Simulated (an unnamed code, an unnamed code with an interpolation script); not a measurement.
Rows from a G0W0 calculation on Na3Sb (P6_3/mmc) (unnamed code; G0W0 on LDA, plane waves, PAW; PAW set soft_1; 6×6×2 mesh, 793 empty bands, screening to 130 eV, PAW set soft_1 files), in eV. Spin-orbit coupling is left out.

```csv
row,k,band,start,Σx,Σc at the solution,Vxc
A,Γ,v1,3.418,-12.908,0.901,-11.656
B,Γ,v5,3.199,-12.878,1.113,-11.402
C,Γ,c1,3.736,-6.064,-2.778,-9.031
D,Γ,v6,1.138,-11.577,2.206,-9.075
E,Γ,c2,5.177,-5.737,-3.425,-9.451
F,Γ,v3,3.255,-12.910,1.055,-11.493
```

Give the quasiparticle energies and the shift of each level.

The quasiparticle equation reads E = start + Σx + Σc(E) − Vxc.

```csv
row,E (eV),shift (eV)
A,3.066,−0.352
B,2.836,−0.363
C,3.926,+0.190
D,0.842,−0.296
E,5.465,+0.288
F,2.892,−0.362
```

Limits: not at the basis limit; mesh may overstate the screening; no spin-orbit coupling; coarse k mesh.

The run (unnamed code, G0W0, LDA, Na3Sb, 8 atoms, k-mesh 6×6×2, cutoff 420 eV, 793 empty bands, screening cutoff 130 eV, contour deformation) took 2.2 min on 1 × NVIDIA H100 80GB HBM3 (shared by up to 6 runs) with 2 threads of AMD EPYC 7R13 (Zen 3), shared host.

[Paths, hosts, dates, memory and timing lines, banners, echoed tables and standing remarks are left out of the program output.]

[Logs are printed without paths, hosts, clocks, repeated set-up lines and the standing remarks that a program may print on its own settings, such as how far it seeks lower states.]

[Runs of the session that timed out or met a known fault of the program may be left out.]

[Hosts, paths, dates, database ids (printed as entryN), source tags and the programs' standing remarks are cut or masked in the printed files.]
